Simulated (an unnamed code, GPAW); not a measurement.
# Optical response of a layer of MoS2 (model structure), part 2 of 2

Wanted: the polarisability per area and the absorbance of a MoS2 (model structure) sheet. The structure is a model built here, which may or may not match a known phase. The cell is first relaxed with the unnamed code.

GPAW 26.7.0; DFT, PBE, plane-wave PAW (GPAW data sets), scalar-relativistic, RPA, optical limit.

So far: The structure; Relaxation.

### Step 3. Ground state

The self-consistent density comes first; it also tells whether there is a gap, which decides the occupations and the need for a Drude term.

This step: DFT, PBE, plane-wave PAW (GPAW data sets), scalar-relativistic, ground state (GPAW 26.7.0).

The cell differs from the one that the last finished run ended in (c 29.962 → 19.308 Å).

Contents of gs.py:

```python
from ase import Atoms
from ase.dft.bandgap import bandgap
from gpaw import GPAW, PW, FermiDirac

atoms = Atoms(['Mo', 'S', 'S'],
              cell=[[3.184736567706, -0.000000005973, 0.000000000000],
                    [-1.592368278680, 2.758062774981, 0.000000000000],
                    [0.000000000000, 0.000000000000, 19.307631060000]],
              scaled_positions=[[0.000000000000, 0.000000000000, 0.500000000000],
                                [0.333333333333, 0.666666666667, 0.580940990200],
                                [0.333333333333, 0.666666666667, 0.419059009800]],
              pbc=[True, True, False])
atoms.calc = GPAW(mode=PW(450), xc='PBE', kpts={'size': (8, 8, 1), 'gamma': True},
                  occupations=FermiDirac(0.05), maxiter=150, txt='gs.txt')
print('energy (eV)', atoms.get_potential_energy())
print('Fermi level (eV)', atoms.calc.get_fermi_level())
print('valence electrons', atoms.calc.get_number_of_electrons())
print('gap (eV)', bandgap(atoms.calc, output=None)[0])
print('direct gap (eV)', bandgap(atoms.calc, direct=True, output=None)[0])
atoms.calc.write('gs.gpw')
```

The run is started by

```
$ OMP_NUM_THREADS=1 python gs.py
```

Numbers of over 12 decimals in the logs are rounded to 6 here.

Log:

```text
__  _  _
 | _ |_)|_||  |
 |__||  | ||/\| - 26.7.0

Versions:
  Python: 3.12.14
  ASE:    3.29.0
  Numpy:  2.5.5
  Scipy:  1.18.1
  Libxc:  7.0.0

Input parameters:
  mode=PW(ecut=450.000000),
  kpts=MonkhorstPack(size=(8, 8, 1), gamma=True),
  maxiter=150,
  occupations=Occupations(name='fermi-dirac', width=0.05, fixmagmom=False),
  xc=XC(name='PBE')

Diagonalizing LCAO Hamiltonian
Converting LCAO to pw mode

         S

       Mo
         S

Atoms  # Å, Bohr magnetons
|   | symbol |        x |        y |         z |    initial magnetic moments |
| 0 |     Mo | 0.000000 | 0.000000 |  9.653816 | ( 0.0000,  0.0000,  0.0000) |
| 1 |      S | 0.000000 | 1.838709 | 11.216594 | ( 0.0000,  0.0000,  0.0000) |
| 2 |      S | 0.000000 | 1.838709 |  8.091037 | ( 0.0000,  0.0000,  0.0000) |

Unit cell  # Å
| periodic |         x |         y |         z |   lengths |     angles |
|      yes |  3.184737 | -0.000000 |  0.000000 |  3.184737 |  90.000000 |
|      yes | -1.592368 |  2.758063 |  0.000000 |  3.184737 |  90.000000 |
|       no |  0.000000 |  0.000000 | 19.307631 | 19.307631 | 120.000000 |

Number of symmetries: 12
Symmetry operations  # r_c * U_cc + t_c -> r_c
|    | kind |            matrix            |
|  0 |  σ   |  1, 1, 0,  0,-1, 0,  0, 0, 1 |
|  1 |  C2  |  1, 1, 0,  0,-1, 0,  0, 0,-1 |
|  2 |  E   |  1, 0, 0,  0, 1, 0,  0, 0, 1 |
|  3 |  σ   |  1, 0, 0,  0, 1, 0,  0, 0,-1 |
|  4 |  C3  |  0, 1, 0, -1,-1, 0,  0, 0, 1 |
|  5 |  S3  |  0, 1, 0, -1,-1, 0,  0, 0,-1 |
|  6 |  σ   |  0,-1, 0, -1, 0, 0,  0, 0, 1 |
|  7 |  C2  |  0,-1, 0, -1, 0, 0,  0, 0,-1 |
|  8 |  σ   | -1, 0, 0,  1, 1, 0,  0, 0, 1 |
|  9 |  C2  | -1, 0, 0,  1, 1, 0,  0, 0,-1 |
| 10 |  C3  | -1,-1, 0,  1, 0, 0,  0, 0, 1 |
| 11 |  S3  | -1,-1, 0,  1, 0, 0,  0, 0,-1 |

BZ-sampling:
  Number of BZ points: 64
  Number of IBZ points: 10

  Monkhorst-Pack size: [8, 8, 1]
  Monkhorst-Pack shift: [0.0625, 0.0625, 0.0]

K-points  # in reciprocal-cell coordinates
|   |                                coordinates |     weight |
| 0 | (  0.00000000,   0.00000000,   0.00000000) | 0.01562500 |
| 1 | (  0.12500000,   0.00000000,   0.00000000) | 0.09375000 |
| 2 | (  0.25000000,  -0.12500000,   0.00000000) | 0.09375000 |
| 3 | (  0.25000000,   0.00000000,   0.00000000) | 0.09375000 |
| 4 | (  0.37500000,  -0.12500000,   0.00000000) | 0.18750000 |
| 5 | (  0.37500000,   0.00000000,   0.00000000) | 0.09375000 |
| 6 | (  0.37500000,   0.37500000,   0.00000000) | 0.09375000 |
| 7 | (  0.50000000,   0.25000000,   0.00000000) | 0.09375000 |
| 8 | (  0.50000000,   0.37500000,   0.00000000) | 0.18750000 |
| 9 | (  0.50000000,   0.50000000,   0.00000000) | 0.04687500 |

Plane wave coefficients: 3729
Cutoff: 450.000000 eV

Spin-components: 1 (collinear spins)
Bands:           20
Projectors:      16
Spin-degeneracy: 2
Datatype:        complex128

Parallelization:
  kpt:    1
  domain: 1
  band:   1

Density:
  Valence electrons: 26.0
  Components: 1
  Grid points: [16 16 96]
  Charge: 0.0  # |e|

Potential:
  Grid points: [16 16 96]

species:
  Mo:
    name:    Molybdenum
    id:
    Z:       42.0
    valence: 14
    core:    28
    charge:  0.0  # [|e|]
    compensation charges:
      type: gauss
      rc: 0.38  # [Å]
      lmax: 2
    cutoffs:
      filter: 2.16  # [Å]
      core: 1.42  # [Å]
    projectors
    | kind |    occ | energy [eV] | rcut [Å] |
    |   4s |  2.000 |     -64.307 |    1.238 |
    |   5s |  1.000 |      -4.084 |    1.238 |
    |   4p |  6.000 |     -38.491 |    1.296 |
    |   5p |  0.000 |      -1.044 |    1.296 |
    |   4d |  5.000 |      -3.754 |    1.296 |
    |    d |        |      23.458 |    1.296 |

    Using partial waves for Mo as LCAO basis

  S:
    name:    Sulfur
    id:
    Z:       16.0
    valence: 6
    core:    10
    charge:  0.0  # [|e|]
    compensation charges:
      type: gauss
      rc: 0.24  # [Å]
      lmax: 2
    cutoffs:
      filter: 1.77  # [Å]
      core: 1.66  # [Å]
    projectors
    | kind |    occ | energy [eV] | rcut [Å] |
    |   3s |  2.000 |     -17.254 |    0.974 |
    |   3p |  4.000 |      -7.008 |    0.979 |
    |    s |        |       9.957 |    0.974 |
    |    p |        |      20.203 |    0.979 |
    |    d |        |       0.000 |    0.900 |

    Using partial waves for S as LCAO basis

Reference energy: -131849.312427  # eV

eigensolver:
  PPCG
  Converge bands: occupied
  niter=2

density mixing:
  MSR1-Mixer
  Pratt-step length: 0.05
  Maximum mixing coefficient: 0.75
  Old densities: 10
  SVD Regularization: 0.005
  Good broyden scale: 1.0
  Trust region scale: 1.0
  Backstep threshold: 4.0
  History deletion threshold: 6.0
  Fourier metric: weight=20.0, sigma=0.015

occupation numbers:
  Fermi-Dirac:
    width: 0.0500  # eV

poisson solver:
  ecut: 3600.000000  # eV

xc functional:
  name: PBE with 2 nearest neighbor stencil

convergence criteria:
- Maximum [total energy] change in last 3 cyles: 0.0005 eV / valence electron
- Maximum integral of absolute [dens]ity change: 0.0001 electrons / valence electron
- Maximum integral of absolute [eigenst]ate change: 4e-08 eV^2 / valence electron
maximum number of iterations: 150

SCF iterations
|iter     |      energy | eigst |  dens |
|iter:   1||  -23.772429 | +0.36 |       |
|iter:   2||  -23.223695 | -1.13 | -0.97 |
|iter:   3||  -22.115094 | -0.92 | -1.04 |
|iter:   4||  -22.101021 | -2.05 | -1.52 |
|iter:   5||  -22.101209 | -2.87 | -1.82 |
|iter:   6||  -22.101302c| -4.10 | -2.76 |
|iter:   7||  -22.101287c| -4.57 | -3.07 |
|iter:   8||  -22.101272c| -5.42 | -3.39 |
|iter:   9||  -22.101272c| -6.58 | -4.20c|
|iter:  10||  -22.101273c| -7.46c| -4.93c|

Converged in 10 steps
Energy contributions relative to reference atoms: (reference = -131849.312427)

Energy contributions:
  Kinetic:          -2.633260
  Coulomb:          -4.069869
  Zero:             -0.171673
  External:          0.000000
  Xc:              -15.226470
  Entropy:          -0.000000
  Spinorbit:         0.000000
  ----------------------------
  Free energy:     -22.101273
  Extrapolated:    -22.101273

dipole moment: (-9.458774, -8.305940, 0.000006)  # |e|*Ang

Fermi level: -0.820
Eigenvalues  # (at kpt = [0.000, 0.000, 0.000])
| band index |      eig [eV] | occ [0-2] |
|          0 |       -62.626 |     2.000 |
|        ... |               |           |
|          5 |       -14.472 |     2.000 |
|          6 |        -7.255 |     2.000 |
|          7 |        -4.280 |     2.000 |
|          8 |        -4.280 |     2.000 |
|          9 |        -3.457 |     2.000 |
|         10 |        -3.177 |     2.000 |
|         11 |        -3.177 |     2.000 |
|         12 |        -1.696 |     2.000 |
|         13 |         1.051 |     0.000 |
|         14 |         1.051 |     0.000 |
|         15 |         1.298 |     0.000 |
|         16 |         1.298 |     0.000 |
|         17 |         3.696 |     0.000 |
|         18 |         3.950 |     0.000 |
|         19 |         4.465 |     0.000 |

Gap: 1.816 eV
Transition (v -> c):
  (s=0, k=0, n=12, [0.00, 0.00, 0.00]) -> (s=0, k=6, n=13, [0.38, 0.38, 0.00])
Direct/indirect transitions are different
Direct gap: 1.962 eV
Transition at: (s=0, k=6, n=12, [0.38, 0.38, 0.00])
vacuum-level: 4.253  # V

--- standard output ---
energy (eV) -22.101273
Fermi level (eV) -0.820128
valence electrons 26.0
gap (eV) 1.815559
direct gap (eV) 1.962150
```

Read-outs, printed or worked out from the files:

| Property | Result |
| --- | --- |
| energy | -22.10 eV |
| Fermi energy | -0.8201 eV |
| gap on the k-mesh | 1.816 eV |
| direct gap on the mesh | 1.962 eV |
| electrons | 26 |

There is a gap, 1.82 eV on this mesh (points off the mesh can give less), so no carriers' term is needed.

### Step 4. Bands for the response

At the fixed density, many empty bands are solved on the mesh of the response, since the spectrum sums over them.

This step: DFT, PBE, plane-wave PAW (GPAW data sets), scalar-relativistic, bands at fixed density (GPAW 26.7.0).

Contents of nscf.py:

```python
from ase.dft.bandgap import bandgap
from gpaw import GPAW, FermiDirac

calc = GPAW('gs.gpw').fixed_density(kpts={'size': (24, 24, 1), 'gamma': True}, nbands=52, convergence={'bands': 46},
                                    occupations=FermiDirac(0.001), txt='nscf.txt')
print('gap (eV)', bandgap(calc, output=None)[0])
print('direct gap (eV)', bandgap(calc, direct=True, output=None)[0])
print('top band over the Fermi level (eV)', min(calc.get_eigenvalues(kpt=k)[45] for k in range(len(calc.get_ibz_k_points()))) - calc.get_fermi_level())
calc.write('full.gpw', mode='all')
```

The run is started by

```
$ OMP_NUM_THREADS=1 python nscf.py
```

Log:

```text
Diagonalizing LCAO Hamiltonian
Converting LCAO to pw mode
convergence criteria:
- Maximum integral of absolute [eigenst]ate change: 4e-08 eV^2 / valence electron
maximum number of iterations: 150

SCF iterations
|iter     |      energy | eigst |  dens |
|iter:   1||             | +3.40 |       |
|iter:   2||             | +2.07 |       |
|iter:   3||             | +1.19 |       |
|iter:   4||             | +0.21 |       |
|iter:   5||             | -0.70 |       |
|iter:   6||             | -1.59 |       |
|iter:   7||             | -2.38 |       |
|iter:   8||             | -3.14 |       |
|iter:   9||             | -3.82 |       |
|iter:  10||             | -4.50 |       |
|iter:  11||             | -5.10 |       |
|iter:  12||             | -5.55 |       |
|iter:  13||             | -5.96 |       |
|iter:  14||             | -6.34 |       |
|iter:  15||             | -6.74 |       |
|iter:  16||             | -7.13 |       |
|iter:  17||             | -7.53c|       |
SCF steps: 17
  __  _  _
 | _ |_)|_||  |
 |__||  | ||/\| - 26.7.0

Versions:
  Python: 3.12.14
  ASE:    3.29.0
  Numpy:  2.5.5
  Scipy:  1.18.1
  Libxc:  7.0.0

Input parameters:
  mode=PW(ecut=450.000000),
  convergence={'bands': 46},
  gpts=array([16, 16, 96]),
  kpts=MonkhorstPack(size=(24, 24, 1), gamma=True),
  maxiter=150,
  nbands=52,
  occupations=Occupations(name='fermi-dirac', width=0.001, fixmagmom=False),
  parallel={},
  xc=XC(name='PBE')

--- standard output ---
gap (eV) 1.638969
direct gap (eV) 1.658306
top band over the Fermi level (eV) 17.586185
```

Read-outs, printed or worked out from the files:

- gap on the k-mesh: 1.639 eV
- direct gap on the mesh: 1.658 eV

### Step 5. Dielectric function, RPA

Local fields let the induced charge screen the field inside the cell, which as a rule lowers ε, most along directions where the density is uneven.

This step: DFT, PBE, plane-wave PAW (GPAW data sets), scalar-relativistic, RPA, optical limit (GPAW 26.7.0).

Contents of df.py:

```python
from gpaw.response.df import DielectricFunction

df = DielectricFunction('full.gpw', frequencies={'type': 'nonlinear', 'domega0': 0.03, 'omega2': 8},
                        ecut=50,
                        eta=0.1,
                        nbands=46,
                        truncation='2D',
                        txt='df.txt')
for direction in ['x', 'z']:
    df.get_polarizability(xc='RPA', direction=direction, filename=f'df_{direction}.csv')
```

The run is started by

```
$ OMP_NUM_THREADS=1 python df.py
```

Log:

```text
Using integrator: PointIntegrator
NonLinearFrequencyDescriptor(from 0.000 to 85.358 eV, 526 points)
Nonperiodic BCs:  [False False  True]
Using integrator: PointIntegrator
NonLinearFrequencyDescriptor(from 0.000 to 85.358 eV, 526 points)
Nonperiodic BCs:  [False False  True]

Calculating chi0 body with:
    Ground state adapter containing:
    Number of spins: 1
    Number of kpoints: 576
    Number of irreducible kpoints: 61
    Number of completely occupied states: 13
    Number of partially occupied states: 13

    Linear response parametrization:
    q_c: [0.0, 0.0, 0.0]
    Number of frequency points: 526
    Planewave cutoff: 50.0
    Number of bands: 46
    Number of planewaves: 125
    Broadening (eta): 0.1

Integrating chi0 body.

Symmetries of q_c:
    Direct symmetries (Uq -> q): 12
    Indirect symmetries (TUq -> q): 12
In total 24 allowed symmetries.

61 groups of equivalent kpoints. 89.409722% reduction.

Integral kind: spectral function

Calculating chi0 optical extensions with:
    Ground state adapter containing:
    Number of spins: 1
    Number of kpoints: 576
    Number of irreducible kpoints: 61
    Number of completely occupied states: 13
    Number of partially occupied states: 13

    Linear response parametrization:
    Number of frequency points: 526
    Planewave cutoff: 50.0
    Number of bands: 46
    Number of planewaves: 125
    Broadening (eta): 0.1
Integrating chi0 head and wings.

Symmetries of q_c:
    Direct symmetries (Uq -> q): 12
    Indirect symmetries (TUq -> q): 12
In total 24 allowed symmetries.

61 groups of equivalent kpoints. 89.409722% reduction.

Integral kind: spectral function wings
```

Read-outs, printed or worked out from the files:

```
static polarisability along x : 6.141 Å
strongest absorbance peak     : 2.924 eV
peak absorbance               : 21.30 %
```

Some rows of df_x.csv (energy; Re and Im without local fields; Re and Im with them):

```text
0.000000, 6.566243, -0.000000, 6.141529, -0.000000
0.460735, 6.706331, 0.063377, 6.266807, 0.056552
0.943989, 7.230628, 0.168127, 6.731649, 0.147889
1.451455, 8.729586, 0.590087, 8.025546, 0.495904
1.984998, 9.577094, 3.238411, 8.874933, 2.643460
2.546682, 12.918355, 9.431996, 12.321581, 6.745030
3.138794, 0.479673, 7.159296, 0.028617, 9.314344
3.763875, 1.310280, 7.059298, 0.861163, 7.122210
4.424758, -0.505841, 6.225017, -0.998447, 6.058908
5.124608, -1.298677, 5.400506, -1.440083, 4.799163
5.866977, -1.186003, 4.171663, -0.895071, 3.652247
6.655862, -1.775008, 2.285293, -1.811730, 2.304031
7.495775, -1.318415, 1.800882, -1.321513, 1.754484
8.391833, -0.521443, 0.924522, -0.726380, 0.938952
9.349861, 0.061323, 1.593769, -0.277462, 1.408857
10.376517, -0.064368, 2.675071, -0.234359, 2.023209
11.479449, -1.141948, 1.916903, -0.975297, 1.582102
12.667487, -1.226035, 1.444044, -0.928363, 1.116772
13.950874, -1.294679, 1.095135, -0.943973, 0.909969
15.341572, -1.210218, 0.740884, -0.856066, 0.627641
16.853625, -0.997288, 0.379426, -0.593025, 0.401030
```

The absorbance of the free sheet, E ∥ x has structure finer than the step of the table below, so its rows give means over 0.5 eV, whole bins alone (the curve runs from 0 to 17.5 eV). Peaks (eV: height): 2.94: 21.3, 4.24: 16.2, 6.23: 13.7, 10.88: 13.3.

Values under the direct gap are tails of Lorentzian lines. Absorbance of the free sheet, E ∥ x against photon energy; means over each step:

photon energy (eV), absorbance of the free sheet, E ∥ x (%) and a bar:
```
      0.5        0.0 
      1.0        0.1 
      1.5        0.9 #
      2.0        3.3 #####
      2.5        9.2 ###############
      3.0       18.2 ##############################
      3.5       14.2 ########################
      4.0       14.4 ########################
      4.5       14.5 ########################
      5.0       12.8 #####################
      5.5       10.9 ##################
      6.0       12.6 #####################
      6.5       10.6 ##################
      7.0        8.2 ##############
      7.5        7.9 #############
      8.0        5.2 #########
      8.5        4.9 ########
      9.0        7.1 ############
      9.5        7.7 #############
     10.0        8.9 ###############
     10.5       12.0 ####################
     11.0       12.3 ####################
     11.5       10.1 #################
     12.0       10.1 #################
     12.5        8.4 ##############
     13.0        8.1 #############
     13.5        7.8 #############
     14.0        7.3 ############
     14.5        6.6 ###########
     15.0        6.2 ##########
     15.5        5.5 #########
     16.0        5.2 ########
     16.5        3.7 ######
     17.0        4.3 #######
```

The Im polarisability per area has structure finer than the step of the table below, so its rows give means over 0.5 eV, whole bins alone (the curve runs from 0 to 17.5 eV). Peaks (eV: height): E ∥ x 2.90: 14.8; E ∥ z 8.96: 0.118, 15.44: 0.199, 16.54: 0.243.

Values under the direct gap are tails of Lorentzian lines. Table of Im polarisability per area by photon energy; means over each step:

```
photon energy (eV)  E ∥ x (Å)  E ∥ z (Å)
               0.5     0.0635     1.5e-4
               1.0      0.172     3.1e-4
               1.5      0.855     5.0e-4
               2.0       2.69     7.9e-4
               2.5       6.44    0.00211
               3.0       11.9    0.00595
               3.5       7.51     0.0105
               4.0       6.66     0.0117
               4.5       5.99     0.0216
               5.0       4.62     0.0181
               5.5       3.52     0.0209
               6.0       3.80     0.0317
               6.5       2.92     0.0326
               7.0       2.03     0.0531
               7.5       1.81     0.0522
               8.0       1.09     0.0679
               8.5      0.951     0.0844
               9.0       1.34      0.103
               9.5       1.38     0.0743
              10.0       1.53     0.0751
              10.5       2.04     0.0825
              11.0       2.01     0.0821
              11.5       1.54      0.109
              12.0       1.48      0.103
              12.5       1.16      0.117
              13.0       1.07      0.125
              13.5      0.986      0.117
              14.0      0.885      0.130
              14.5      0.770      0.151
              15.0      0.700      0.162
              15.5      0.594      0.189
              16.0      0.535      0.184
              16.5      0.370      0.232
              17.0      0.420      0.222
```

Re polarisability per area against photon energy:

```
photon energy (eV)  E ∥ x (Å)  E ∥ z (Å)
               0.0       6.14      0.372
               0.5       6.29      0.372
               1.0       6.82      0.373
               1.5       8.25      0.375
               2.0       8.88      0.378
               2.5       12.0      0.384
               3.0       1.35      0.388
               3.5       1.42      0.390
               4.0      0.283      0.396
               4.5      -1.07      0.397
               5.0     -0.863      0.398
               5.5      -1.06      0.412
               6.0     -0.958      0.411
               6.5      -2.19      0.429
               7.0      -1.78      0.422
               7.5      -1.32      0.430
               8.0      -1.14      0.439
               8.5     -0.490      0.446
               9.0     -0.153      0.409
               9.5     -0.170      0.419
              10.0     0.0871      0.436
              10.5     -0.175      0.422
              11.0     -0.905      0.461
              11.5     -0.986      0.450
              12.0     -0.822      0.461
              12.5      -1.00      0.474
              13.0     -0.892      0.475
              13.5     -0.928      0.485
              14.0     -0.943      0.498
              14.5     -0.925      0.520
              15.0     -0.836      0.534
              15.5     -0.836      0.526
              16.0     -0.829      0.572
              16.5     -0.690      0.565
              17.0     -0.560      0.562
```

### Step 6. Outcome

| Quantity | Value |
| --- | --- |
| static polarisability along x | 6.14 Å |
| strongest absorbance peak | 2.92 eV |
| peak absorbance | 21.3 % |

**Reading.** At this level (PBE, RPA) the MoS2 sheet has a static in-plane polarisability of 6.14 Å and absorbs 4.1 % of green light at normal incidence. In the base run the highest peak of the absorbance is 21.3 % of normally incident light, at 2.92 eV (E ∥ x, up to 17 eV). On the mesh the gap is 1.64 eV and the least direct gap 1.66 eV. Excitons and phonon-assisted transitions are missing; PBE gaps are as a rule too small, which pulls the onset down and the polarisability up. The sum runs over mesh points, so small or evenly spaced maxima can still be ripples of the mesh. The curves end at 17 eV, about where the summed bands run out. GPAW gives the polarisability directly, with the Coulomb interaction cut off across the sheet. In this version of GPAW the matrix elements of the optical limit are incomplete, which can lower ε − 1 by up to a tenth where first-row anions or d states rule, and shift it by more in d metals. Besides steps told in other documents, this task had 1 step that the program refused or didn't finish; those not told in a step above aren't shown.

[Machine, clock and banner lines and Python warnings are left out of the logs.]

[Logs are printed without paths, hosts, clocks, repeated set-up lines and the standing remarks that a program may print on its own settings, such as how far it seeks lower states.]

[Hosts, paths, dates, database ids (printed as entryN), source tags and the programs' standing remarks are cut or masked in the printed files.]
